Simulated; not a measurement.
# Bands by layer and vacuum level of the (110) face of NaBi (8-atom slab), part 2 of 4

Wanted: the bands by layer, the work function or ionisation potential, and valence spectra of the (110) face of NaBi (8-atom slab). Spin–orbit coupling is left out of the bands unless a step names it.

DFT, LDA, plane-wave PAW, default files, scalar-relativistic.

So far, work function, upper face (eV): step 3 (relaxation) 3.40.

### 4. Bands by layer

This is the main run. States are solved along the surface zone's path and weighed by where they lie along the normal, since photoemission sees the top layers.

Contents of input.yaml:

```yaml
crystal:
  lattice:
    - [4.86713862, 0.0, 0.0]
    - [0.0, 4.815685142, 0.0]
    - [0.0, 0.0, 23.2235277131]
  atoms:
    - { symbol: Na, position: [0.5, 0.5, 0.6564933757] }
    - { symbol: Bi, position: [1.0, 0.0, 0.6396734485] }
    - { symbol: Na, position: [0.5, 0.0, 0.551840586] }
    - { symbol: Bi, position: [1.0, 0.5, 0.551840586] }
    - { symbol: Na, position: [0.5, 0.5, 0.448159414] }
    - { symbol: Bi, position: [1.0, 0.0, 0.448159414] }
    - { symbol: Na, position: [0.5, 0.0, 0.3435066243] }
    - { symbol: Bi, position: [1.0, 0.5, 0.3603265515] }
kpoints:
  mp_grid: { grid: [8, 8, 1] }
scf:
  occupations: { method: fermi_dirac, width: 0.05 }
  n_extra_bands: 14
hamiltonian:
  xc: lda
  pseudopotentials: { kind: paw }
output:
  forces: true
  write_potential: true
  volumetric_format: []
  efg: { contact_densities: true }
  dos:
    projected: true
    de: 0.05
    e_range: [-30, 12]
    method: { smearing: { sigma: 0.15, scheme: gaussian } }
  eigenstates:
    kpoints:
      - [0.5, 0.0, 0.0]
      - [0.45833333, 0.0, 0.0]
      - [0.41666667, 0.0, 0.0]
      - [0.375, 0.0, 0.0]
      - [0.33333333, 0.0, 0.0]
      - [0.29166667, 0.0, 0.0]
      # [... 40 more points ...]
      - [0.5, 0.08333333, 0.0]
      - [0.5, 0.04166667, 0.0]
    e_range: [-8.0, 4.0]
    unfold:
      supercell_matrix: [[1, 0, 0], [0, 1, 0], [0, 0, 1]]
      layers:
        axis: 3
        edges: [0.171267, 0.421944, 0.578056, 0.578437, 0.828732]
```

Command:

```console
$ dft run input.yaml --threads 4 --pin off --max-ram 12288MiB --backend cpu --events-out ev --progress --plain --runs-dir out
```

Numbers of over 12 decimals in the logs are rounded to 6 here.

Output:

```text
[...]
Crystal: 8 atoms, lattice volume = 544.327 Å³
Basis set: ecut = 420 eV, 10609 PW (Γ)
Bands: 62, of which v1, the nominal top of the filled ones, is band 48 counted from 1 (47 counted from 0)
Symmetry: 8 space group operations
[...]
k-points: 25 of 64
[...]
SCF iter   1: F=—  HF=-54211.462807 eV  |F-HF|=—  |Δ(HF+E_count)|=         —  Δρ=3.87e-3  dr2=7.98e-2  ethr=1.77e-3  ⟨swp⟩=8.6  Hψ=6917  notcnv=0  defer=49
[...]
SCF iter   7: F=-54211.434351 eV  HF=-54211.434351 eV  |F-HF|=2.55e-8  |Δ(HF+E_count)|=   1.08e-7  Δρ=2.25e-6  dr2=7.16e-8  ethr=1.04e-10  ⟨swp⟩=20.0  Hψ=13711  notcnv=0
SCF 1 converged in 7 iterations: F = -54211.434351 eV  dr2 = 7.16e-8
[...]
SCF converged after 7 iterations
Free energy (F): -54211.434351 eV
[...]
Internal energy: -54211.404740 eV  (E = F + TS)
E sigma→0 (E₀):  -54211.419545 eV
Entropy (-TS):   -0.029610 eV (-3.701 meV/atom)
Fermi energy:    1.246602 eV
[...]
--- Forces (eV/Å), atoms counted from 1 ---
  atom   1  Na     0.00000000     0.00000000    -0.00857579
  atom   2  Bi     0.00000000     0.00000000    -0.05877834
  atom   3  Na     0.00000000     0.00000000    -0.09998074
  atom   4  Bi     0.00000000     0.00000000     0.32733645
  atom   5  Na     0.00000000     0.00000000     0.09998074
  atom   6  Bi     0.00000000     0.00000000    -0.32733645
  atom   7  Na     0.00000000     0.00000000     0.00857579
  atom   8  Bi     0.00000000     0.00000000     0.05877834
  max |Σ_I F_I| component: 0.00e0 eV/Å
[...]
atom   1  Na V_zz =    +0.632506   η = 0.2539   by run symmetry: allowed
            electrostatic potential = -971.457866 V   contact ρ = 5837.308345 e/Å³
  atom   2  Bi V_zz =   -68.996061   η = 0.5564   by run symmetry: allowed
            electrostatic potential = -17819.994657 V   contact ρ = 17837378.317101 e/Å³
  atom   3  Na V_zz =    +0.366000   η = 0.6725   by run symmetry: allowed
            electrostatic potential = -972.042699 V   contact ρ = 5837.654673 e/Å³
  atom   4  Bi V_zz =   -72.505640   η = 0.2309   by run symmetry: allowed
            electrostatic potential = -17819.767835 V   contact ρ = 17837433.182745 e/Å³
  atom   5  Na V_zz =    +0.366000   η = 0.6725   by run symmetry: allowed
            electrostatic potential = -972.042699 V   contact ρ = 5837.654673 e/Å³
  atom   6  Bi V_zz =   -72.505640   η = 0.2309   by run symmetry: allowed
            electrostatic potential = -17819.767835 V   contact ρ = 17837433.182745 e/Å³
  atom   7  Na V_zz =    +0.632506   η = 0.2539   by run symmetry: allowed
            electrostatic potential = -971.457866 V   contact ρ = 5837.308345 e/Å³
  atom   8  Bi V_zz =   -68.996061   η = 0.5564   by run symmetry: allowed
            electrostatic potential = -17819.994657 V   contact ρ = 17837378.317101 e/Å³
--- Band table (eV; the first three rows and the last of 25) ---
  k-point 0: bands = [... 44 lower, -0.4412, -0.1384, 0.2049, 1.4948, 1.5345, 1.6900, 1.7789, 2.5344, ... 10 higher]
  k-point 1: bands = [... 44 lower, -0.2878, -0.0657, 0.8186, 1.0759, 1.4740, 1.7015, 2.3442, 2.6500, ... 10 higher]
  k-point 2: bands = [... 44 lower, -0.3629, 0.1426, 1.2796, 1.3846, 1.4681, 1.8362, 2.4408, 2.8104, ... 10 higher]
  k-point 24: bands = [... 44 lower, -0.8901, -0.8901, -0.7505, -0.7505, 2.2029, 2.2029, 2.8380, 2.8380, ... 10 higher]
```

The job ended after 22 s (4 threads of Intel Xeon Platinum 8488C (Sapphire Rapids), shared host; peak memory 1.7 GiB; 85 s of CPU time).

This step gave:

```
free energy                                    : -54211.4344 eV
energy at zero smearing                        : -54211.4195 eV
smearing term TS                               : 0.02961 eV
Fermi energy                                   : 1.247 eV
share of occupied states in no projected shell : 0.0029 of the occupied states in the window
DOS at the Fermi level                         : 3.648 states/eV/cell
work function, upper face                      : 3.336 eV
work function, lower face                      : 3.336 eV
```

A(k,E), total over k along the path and E. Zero: Fermi level.

Ten even steps from '_' (0.02 eV⁻¹) to '@' (4.57 eV⁻¹), each cell a mean:
```
====----==--------==++**++++****##@@====**%%%%++==++++======
##########%%**********----**####%%****==------==****--++**##
......::====**##**==::==++==####==::--++--....--==++****++::
..........::::--==++++++++==::....__..::==++++==------::::..
==----::::======++++++==--::..........::--++++++==--......--
------==**######++==++++==--======++++====--------====::::--
....::------++******##%%##**====::......________......====..
++++==------::..--++--::--++##**==..________________..::==++
--------==--------::::----==++**##++::__________....--==----
++******====++******++====--....==****--::....::==**********
##********%%%%##******==----::..::==%%@@@@@@%%##**++==--==**
------==++++**++==::::--::::==++++++++##%%######==::..::----
----==++==++----====....................--======--==++**==--
--::::::::..____..--==--::..______......::::--==**++++------
..::::..____________..------========++++++====--------::::..
::..____________________..::::::::......______________..::::
____________________________________________________________
____________________________________________________________
____________________________________________________________
____________________________________________________________
____________________________________________________________
____________________________________________________________
```
Columns: k along the path (Å⁻¹) from 0 to 2.60; rows upwards: E (eV) from -7.7 to 3.39.

A(k,E), top over k along the path and E. Zero: Fermi level.

Ten even steps from '_' (0.01 eV⁻¹) to '@' (1.71 eV⁻¹), each cell a mean:
```
==----::--::::::::--======++********====**####==--==++--====
######****##++==++++++----++**********==--::--==++++--++**##
......::--==++**++--::==++--++++--::--==--....--====****==..
......__..::::----==========::....____..==++++==------::::..
------::::----::====----::::..........::--==++====--......--
::::--==++****++==--====------====++++==----------====::..::
......::::::++**++++**##**++====::....__________......==--..
======------....--==--::--++****==..__________________..--==
------------------::::::--------++++::____________..::------
++++**++====++++++**====--::....::==**--::....::==++****++++
**++++++++####**++==++------::..::--++@@@@@@%%##**++==----++
::::::--======----....::::::==========++++******==::....::::
::::--------::::::::......................::::::----====--::
::::......________::--::....__________......::::----==--::::
........____________..::::::::::--------------::::::::......
....____________________..............__________________....
____________________________________________________________
____________________________________________________________
____________________________________________________________
____________________________________________________________
____________________________________________________________
____________________________________________________________
```
Columns: k along the path (Å⁻¹) from 0 to 2.60; rows upwards: E (eV) from -7.7 to 3.39.

A(k,E), middle over k along the path and E. Zero: Fermi level.

Ten even steps from '_' (0.01 eV⁻¹) to '@' (1.83 eV⁻¹), each cell a mean:
```
--::::::::......::::----====----**@@====++####==--====::----
========++++==--------::::++****%%++++--::::::--++++------==
......::----==++==--::--==--**##--::::==::....::----++++==..
..______..::::----==========::..______..--====--::::::::::..
----::::::==++==++++++==--::..______....::--------::..____::
::::----++**##**++==++++--::::----------::::::::::----::..::
......----::==++++++******==--::....________________..----..
======::::::....::--::::--==++==::____________________::--==
--::::::::::..::::::..::--==##@@##--..____________..--==----
==++++==------==============::::++##==::........--++++++++==
****++++++****##**++**++--::....::++@@##**++++++++----::--++
------==++++##**++--::::....--------++@@@@##****--::..::==--
----==++**##++==++==::........____....::==****++--==++**==--
::::::----........--++==--....__......::::----**%%**++--::::
::----::____________..----====++++++******++++========--::::
--::..__________________..::----::::............____....::--
____________________________________________________________
____________________________________________________________
____________________________________________________________
____________________________________________________________
____________________________________________________________
____________________________________________________________
```
Columns: k along the path (Å⁻¹) from 0 to 2.60; rows upwards: E (eV) from -7.7 to 3.39.

Peaks of A(k,E) at the labelled points: for each region the eleven nearest the zero at most, each over 6 % of that point's highest, and the highest may be left out; weight and spread sum the levels within three half widths or 0.3 eV, so near peaks share levels. Peaks of the spectral function, the first 40 of 95 rows:

```tsv
point	weight on	E (eV)	A (1/eV)	weight near the peak	rms spread of levels (eV)
X	total	-4.26	1.755	1	0
X	total	-3.36	1.924	1	0
X	total	-2.7	2.064	1	0
X	total	-1.72	4.253	4	0.243
X	total	-1.36	2.682	3	0.192
X	total	-0.52	3.504	2	0.007
X	total	0.84	2.229	2	0.169
X	total	1.12	2.224	2	0.169
X	total	2.76	4.53	3	0.076
X	top	-4.26	0.382	0.206	0
X	top	-3.38	0.687	0.379	0
X	top	-2.7	0.5	0.216	0
X	top	-1.72	1.443	1.314	0.235
X	top	-0.52	1.139	0.649	0.007
X	top	0.84	0.742	0.677	0.169
X	top	1.14	0.762	0.677	0.169
X	top	2.78	1.72	1.132	0.07
X	middle	-4.26	0.987	0.586	0
X	middle	-3.36	0.547	0.24	0
X	middle	-2.7	1.059	0.566	0
X	middle	-1.74	1.364	1.364	0.256
X	middle	-1.34	0.894	0.916	0.197
X	middle	-0.52	1.216	0.696	0.006
X	middle	0.84	0.74	0.644	0.169
X	middle	1.12	0.695	0.644	0.169
X	middle	2.68	1.113	0.677	0.06
Γ	total	-2.9	2.026	1	0
Γ	total	-2.18	4.128	4	0.22
Γ	total	-1.42	3.023	4	0.327
Γ	total	-1.08	2.533	2	0.172
Γ	total	0.36	5.15	4	0.115
Γ	total	1.28	2.269	1	0
Γ	total	1.92	2.601	4	0.23
Γ	total	2.4	4.848	4	0.23
Γ	total	3.18	2.137	1	0
Γ	top	-2.9	0.469	0.216	0
Γ	top	-2.16	1.102	1.182	0.219
Γ	top	-1.88	1.21	1.547	0.313
Γ	top	-1.4	1.073	1.484	0.334
Γ	top	-1.08	0.972	0.779	0.171
```

The DOS has structure finer than the step of the table below, so its rows give means over 2 eV, whole bins alone (the curve runs from -27.0 to 4.28 eV). Peaks (eV: height): total -25.0: 42.4, -24.5: 43.0, -22.4: 72.3; Bi 6p -3.0: 3.88, -1.5: 6.75, 0.2: 3.85, 0.6: 3.59; Bi 6s -12.1: 1.94, -11.4: 3.44, -10.9: 2.83, -9.9: 3.55; Na 3s 0.5: 0.585, 1.9: 1.85, 2.4: 2.77, 3.7: 1.70.

* holds the states left over by the projection beside any projected weight of its own. The DOS by E, zero at the Fermi level; means over each step; values in states/eV/cell:

```tsv
E (eV)	total	Bi 6p	Bi 6s	Na 3s	Na 3p*	Bi 5d	Na 2p
-26	3.08	0.00238	1.6e-4	5.8e-4	0	5.0e-4	3.08
-24	9.09	0.0106	9.6e-4	0.00253	0	0.176	8.90
-22	19.8	0.00766	0.00330	0.00246	0.00522	19.8	8.8e-5
-20	0	0	0	0	0	0	0
-18	0	0	0	0	0	0	0
-16	0	0	0	0	0	0	0
-14	0	0	0	0	0	0	0
-12	1.69	0.113	1.42	0.157	0.00287	0.00182	0
-10	2.26	0.148	2.07	0.0352	0.00392	0.00184	0
-8	0.0481	0.00146	0.0463	2.2e-4	7.0e-5	0	0
-6	0	0	0	0	0	0	0
-4	2.09	1.81	0.0503	0.213	0.0144	0.00139	0
-2	4.71	4.19	0.140	0.292	0.0770	0.00337	0
0	3.13	2.61	0.126	0.255	0.129	0.00218	0
2	4.02	1.62	0.0921	1.41	0.885	0.00223	0
```

Sums over each group's atoms; a table of it gives point samples, which can step over narrow peaks. The DOS of the group by E, zero at the Fermi level; 7 of 20 lines; values in states/eV:

```tsv
E (eV)	layer 1: Bi 6p	other layers: Bi 6p	layer 2: Bi 6p	layer 3: Bi 6p	layer 2: Bi 6s	layer 3: Bi 6s	layer 1: Bi 6s
-24	2.7e-5	2.7e-5	3.6e-5	3.6e-5	2.3e-6	2.3e-6	3.4e-6
-22	2.1e-5	2.1e-5	2.3e-4	2.3e-4	8.6e-5	8.6e-5	2.3e-6
-20	0	0	0	0	0	0	0
-18	0	0	0	0	0	0	0
-16	0	0	0	0	0	0	0
-14	0	0	0	0	0	0	0
-12	0.0320	0.0320	0.0224	0.0224	0.591	0.591	0.238
-10	0.0264	0.0264	0.110	0.110	0.517	0.517	1.24
-8	0	0	0	0	0	0	0
-6	0	0	0	0	0	0	0
-4	0.451	0.451	0.907	0.907	0.00493	0.00493	0.0227
-2	1.27	1.27	1.02	1.02	0.0607	0.0607	0.0278
0	0.937	0.937	0.623	0.623	0.0604	0.0604	0.0248
2	0.238	0.238	0.539	0.539	0.0159	0.0159	0.0290
4	0.175	0.175	0.144	0.144	0.00374	0.00374	0.00600
```

Simulated valence spectra by photon energy, shown to 13 eV, since a deeper line would dwarf them at some energies; the 100 % can be that line's tail at the edge; this run's widths, added to any smearing of the DOS itself: Gaussian 0.45 eV, Lorentzian 0.2 eV plus 0.05 an eV of depth. Table of intensity by binding energy, zero at the Fermi level; values in % of the maximum within 13 eV:

```tsv
binding energy (eV)	21.2 eV	100 eV	250 eV	1486.7 eV	5950 eV
-1.0	2.07	17.1	6.58	5.08	3.57
-0.5	4.67	19.9	8.57	7.77	6.23
0.0	24.9	38.2	22.8	27.8	26.4
0.5	44.2	54.1	34.1	46.0	45.0
1.0	56.4	63.8	40.8	57.6	56.8
1.5	97.0	97.1	65.6	96.8	96.8
2.0	84.6	88.8	60.6	86.6	86.2
2.5	64.6	75.8	51.9	68.5	67.2
3.0	61.4	73.1	48.8	65.0	63.5
3.5	51.8	65.8	43.1	56.2	54.5
4.0	38.6	55.9	34.4	43.2	41.2
4.5	13.7	37.0	18.3	19.0	16.5
5.0	4.31	30.6	12.4	10.2	7.51
5.5	2.33	30.5	11.8	8.72	5.86
6.0	1.60	31.7	12.1	8.56	5.52
6.5	1.25	33.3	12.8	8.91	5.70
7.0	1.10	35.3	14.0	9.68	6.28
7.5	1.10	37.8	15.7	11.0	7.42
8.0	1.33	41.1	19.0	13.5	9.76
8.5	2.24	46.5	26.9	19.8	16.2
9.0	4.95	57.0	47.6	36.5	33.5
9.5	8.40	69.8	71.8	55.9	53.7
10.0	11.8	83.9	97.5	76.2	74.5
10.5	10.4	86.6	95.0	74.1	71.7
11.0	7.28	89.8	92.6	72.3	69.1
11.5	-	94.0	91.0	70.4	66.4
12.0	-	91.7	73.6	56.2	50.6
12.5	-	87.9	51.2	38.4	31.0
```

Maxima picked by a test of local sharpness, so broad peaks and shoulders can be missing; peaks within 0.45 eV of a curve's cut are left out. Valence peaks, by row:

```tsv
photon energy (eV)	binding energy (eV)	height (% of the maximum within 13 eV)	main shell	its share (%)
21.2	10.1	12.01	Bi 6s	73.83
21.2	1.65	100	Bi 6p	98.92
100	24.75	9148	Na 2p	91.08
100	22.55	9441	Bi 5d	89.88
100	11.5	94	Bi 5d	38.17
100	1.65	100	Bi 6p	70.37
250	24.8	5236	Na 2p	99.5
250	11.25	93.76	Bi 6s	75.31
250	10.15	100	Bi 6s	81.42
250	1.65	67.8	Bi 6p	71.51
250	0.45	34.33	Bi 6p	62.02
1487	22.55	3090	Bi 5d	99.45
1487	11.2	73.02	Bi 6s	77.59
1487	10.15	78.15	Bi 6s	82.02
1487	1.65	100	Bi 6p	89.59
5950	22.55	1486	Bi 5d	99.91
5950	11.2	69.58	Bi 6s	86.77
5950	10.15	76.39	Bi 6s	89.19
5950	1.65	100	Bi 6p	92.56
```

(Continued in part 3 of 4.)

[Logs are printed without paths, hosts, clocks, repeated set-up lines and the standing remarks that a program may print on its own settings, such as how far it seeks lower states.]

[Hosts, paths, dates, database ids (printed as entryN), source tags and the programs' standing remarks are cut or masked in the printed files.]

[Maps of the electrostatic potential energy from the program leave out the sawtooth potential of an applied field or a dipole correction, so their vacuum need not be flat; work functions include it.]
